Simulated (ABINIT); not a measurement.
# SnS2 (Berndtite-2T): G0W0 in ABINIT against the exchange cutoff, part 2 of 2

Wanted: the cheapest exchange cutoff that holds the gap of SnS2 (Berndtite-2T).

ABINIT 10.8.3; PBE and many-body steps on it, plane waves. Known limits of the many-body steps: not at the basis limit; exchange with frozen shells missing; no spin-orbit coupling; coarse k mesh.

So far. Step 2 (Screening, 3×3×2 mesh, 122 bands, screening to 163.3 eV): Local fields lower ε∞ by 14 %. On a Γ-centred mesh this coarse the value itself is usually too large, while a short band sum pulls it down.

The database entry behind the starting cell differs from later determinations by our own check (c about 0.5 % short), so it need not match the best structure at ambient conditions.

## 5. 12.8 Ha

Level of this step: G0W0 on PBE, plane waves, norm-conserving pseudopotentials (ABINIT).

The self-energy is evaluated for the states that the input lists, and the levels follow from it, in one-shot runs by the linearised quasiparticle equation.

run.abi

```
acell 3*1.0 Angstrom
rprim 
  3.639000000016 -0.000000000004 0.000000000000
  -1.819500000005 3.151466444388 0.000000000000
  0.000000000000 0.000000000000 5.868000000000
ntypat 2
znucl 50 16
natom 3
typat 1 2 2
xred 
  0.000000000000 0.000000000000 0.000000000000
  0.333333333333 0.666666666667 0.250000000000
  0.666666666667 0.333333333333 0.750000000000
pp_dirpath "pseudos"
pseudos "Sn.upf, S.upf"
ecut 32
ngkpt 3 3 2
nshiftk 1
shiftk 0 0 0
kptopt 1
chksymbreak 0
istwfk *1
occopt 1
irdwfk 1
optdriver 4
nband 122
gwcalctyp 0
ecutsigx 12.8
symsigma 1
nkptgw 2
kptgw 
  0.0000000000 0.0000000000 0.0000000000
  0.3333333333 0.0000000000 0.5000000000
bdgw 
  11 15
  12 15
ecuteps 6
irdscr 1
ppmodel 1
indata_prefix "in"
outdata_prefix "out"
tmpdata_prefix "tmp"
```

Command:

```bash
OMP_NUM_THREADS=1 mpirun -n 8 abinit run.abi > log
```

What it wrote:

```text
.Version 10.8.3 of ABINIT. v10.8.2 released Aug 2026.

 Symmetries : space group P-3 m 1 (#164); Bravais hP (primitive hexag.)
[... echo of the input left out ...]
== DATASET  1 ==================================================================
-   mpi_nproc: 8, omp_nthreads: 1 (-1 if OMP is not activated)

--- !DatasetInfo
iteration_state: {dtset: 1, }
dimensions: {natom: 3, nkpt: 6, mband: 122, nsppol: 1, nspinor: 1, nspden: 1, mpw: 3959, }
cutoff_energies: {ecut:  32.0, pawecutdg:  -1.0, }
[...]
Band     E0 <VxcDFT>   SigX SigC(E0)      Z dSigC/dE  Sig(E)    E-E0       E
[...]
14   5.663 -12.432  -8.722  -3.318   0.792  -0.263 -12.122   0.310   5.973
       15   8.753 -10.737  -6.253  -4.159   0.801  -0.249 -10.477   0.260   9.013

== END DATASET(S) ==============================================================
================================================================================

 -outvars: echo values of variables after computation  --------
           etotal      0.0000000000E+00
            nband         122
             nkpt           6
          spgroup         164
 [... the other variables as echoed above ...]

 Calculation completed.
```

Run time: 11 s. Hardware: 8 MPI ranks of Intel Xeon Platinum 8488C (Sapphire Rapids), shared host; peak memory 1.3 GiB.

Numbers from this step:

```
G0W0 gap on the points computed              : 2.639 eV
starting gap on the mesh                     : 1.890 eV
k of the valence top                         : 0, 0, 0
k of the conduction bottom                   : 0.3333, 0, 0.5
least direct G0W0 gap on the computed points : 2.710 eV
```

The gap on the mesh goes from 1.89 eV to 2.64 eV, a correction of +0.75 eV.

## 6. 22.4 Ha

Changes to run.abi since step 5:

```diff
@@ -27,3 +27,3 @@
 gwcalctyp 0
-ecutsigx 12.8
+ecutsigx 22.4
 symsigma 1
```

What it wrote:

```text
.Version 10.8.3 of ABINIT. v10.8.2 released Aug 2026.

 Symmetries : space group P-3 m 1 (#164); Bravais hP (primitive hexag.)
[... echo of the input left out ...]
== DATASET  1 ==================================================================
-   mpi_nproc: 8, omp_nthreads: 1 (-1 if OMP is not activated)

--- !DatasetInfo
iteration_state: {dtset: 1, }
dimensions: {natom: 3, nkpt: 6, mband: 122, nsppol: 1, nspinor: 1, nspden: 1, mpw: 3959, }
cutoff_energies: {ecut:  32.0, pawecutdg:  -1.0, }
[...]
Band     E0 <VxcDFT>   SigX SigC(E0)      Z dSigC/dE  Sig(E)    E-E0       E
[...]
14   5.663 -12.432  -8.730  -3.318   0.792  -0.263 -12.128   0.304   5.967
       15   8.753 -10.737  -6.261  -4.159   0.801  -0.249 -10.483   0.254   9.007

== END DATASET(S) ==============================================================
================================================================================

 -outvars: echo values of variables after computation  --------
           etotal      0.0000000000E+00
            nband         122
             nkpt           6
          spgroup         164
 [... the other variables as echoed above ...]

 Calculation completed.
```

Elapsed: 13 s, on 8 MPI ranks; peak memory 1.3 GiB; 1.7 min of CPU time.

This step gave:

```yaml
g0w0_gap_on_the_points_computed: 2.635 eV
starting_gap_on_the_mesh: 1.890 eV
k_of_the_valence_top: 0, 0, 0
k_of_the_conduction_bottom: 0.3333, 0, 0.5
least_direct_g0w0_gap_on_the_computed_points: 2.706 eV
```

Against the run before, the gap moves by −0.004 eV.

## 7. 32 Ha

Changes to run.abi since step 6:

```diff
@@ -27,3 +27,3 @@
 gwcalctyp 0
-ecutsigx 22.4
+ecutsigx 32
 symsigma 1
```

What it wrote:

```text
.Version 10.8.3 of ABINIT. v10.8.2 released Aug 2026.

 Symmetries : space group P-3 m 1 (#164); Bravais hP (primitive hexag.)
[... echo of the input left out ...]
== DATASET  1 ==================================================================
-   mpi_nproc: 8, omp_nthreads: 1 (-1 if OMP is not activated)

--- !DatasetInfo
iteration_state: {dtset: 1, }
dimensions: {natom: 3, nkpt: 6, mband: 122, nsppol: 1, nspinor: 1, nspden: 1, mpw: 3959, }
cutoff_energies: {ecut:  32.0, pawecutdg:  -1.0, }
[...]
Band     E0 <VxcDFT>   SigX SigC(E0)      Z dSigC/dE  Sig(E)    E-E0       E
[...]
14   5.663 -12.432  -8.731  -3.318   0.792  -0.263 -12.129   0.303   5.965
       15   8.753 -10.737  -6.262  -4.159   0.801  -0.249 -10.484   0.253   9.005

== END DATASET(S) ==============================================================
================================================================================

 -outvars: echo values of variables after computation  --------
           etotal      0.0000000000E+00
            nband         122
             nkpt           6
          spgroup         164
 [... the other variables as echoed above ...]

 Calculation completed.
```

It took 12 s on 8 MPI ranks; peak memory 1.3 GiB.

This step gave:

| Quantity | Value |
| --- | --- |
| G0W0 gap on the points computed | 2.633 eV |
| starting gap on the mesh | 1.890 eV |
| k of the valence top | 0, 0, 0 |
| k of the conduction bottom | 0.3333, 0, 0.5 |
| least direct G0W0 gap on the computed points | 2.705 eV |

Against the run before, the gap moves by −0.002 eV.

## 8. The runs together

Times are wall times on 8 MPI ranks of Intel Xeon Platinum 8488C (Sapphire Rapids), shared host, good to a factor of about two. A run's time includes the screening step that it read.

```
    run   mesh  bands  screening cutoff (eV)  DFT gap (eV)  gap on the mesh (eV)  direct (eV)  ε∞ used  time
 3.2 Ha  3×3×2    122                  163.3         1.890                 2.831        2.954    10.99  24 s
 6.4 Ha  3×3×2    122                  163.3         1.890                 2.692        2.765    10.99  34 s
12.8 Ha  3×3×2    122                  163.3         1.890                 2.639        2.710    10.99  30 s
22.4 Ha  3×3×2    122                  163.3         1.890                 2.635        2.706    10.99  32 s
  32 Ha  3×3×2    122                  163.3         1.890                 2.633        2.705    10.99  30 s
```

## 9. What came out

| Quantity | Value |
| --- | --- |
| 3.2 Ha | 2.831 eV |
| 6.4 Ha | 2.692 eV |
| 12.8 Ha | 2.639 eV |
| 22.4 Ha | 2.635 eV |
| 32 Ha | 2.633 eV |
| known limits | not at the basis limit; exchange with frozen shells missing; no spin-orbit coupling; coarse k mesh |

In words: The setting moved: exchange cutoff. From 3.2 Ha to 32 Ha the gap moves by −0.20 eV. It holds to 0.03 eV from 12.8 Ha on. Bands and screening cutoff are coupled, so a series along one setting does not show full convergence. Below the screening cutoff the correlation part is cut too. Bands and cutoff are finite, so the gap is not at the basis limit. The miss can reach some tenths of an eV and take either sign; the mesh is an error of its own. In the G0W0 runs levels were corrected at 2 k points alone, so a gap called «on the mesh» is the least over those, and an edge elsewhere would be missed. The 3×3×2 mesh is coarse for this cell, which bears on the long-range parts of exchange and screening. The norm-conserving file of at least one element keeps a d shell over frozen s and p shells of the same row. Exchange with those shells is missing from the self-energy, an error of 0.3 to 0.9 eV in cases checked, whose sign depends on which edge lies on those atoms. The many-body steps are scalar-relativistic: spin-orbit coupling is not in them.

[Paths, hosts, dates, memory and timing lines, banners, echoed tables and standing remarks are left out of the program output.]

[Logs are printed without paths, hosts, clocks, repeated set-up lines and the standing remarks that a program may print on its own settings, such as how far it seeks lower states.]

[Runs of the session that timed out or met a known fault of the program may be left out.]

[Hosts, paths, dates, database ids (printed as entryN), source tags and the programs' standing remarks are cut or masked in the printed files.]

[G0W0 gaps are taken among the corrected bands and points alone; a level outside them can change the order at an edge.]

[Where the unnamed code stands beside ABINIT at settings called matched, ABINIT's density can come from a denser mesh and the files from another edition; pairs whose starting gaps differed by over 0.03 eV were left out, so agreement reads better than it is.]
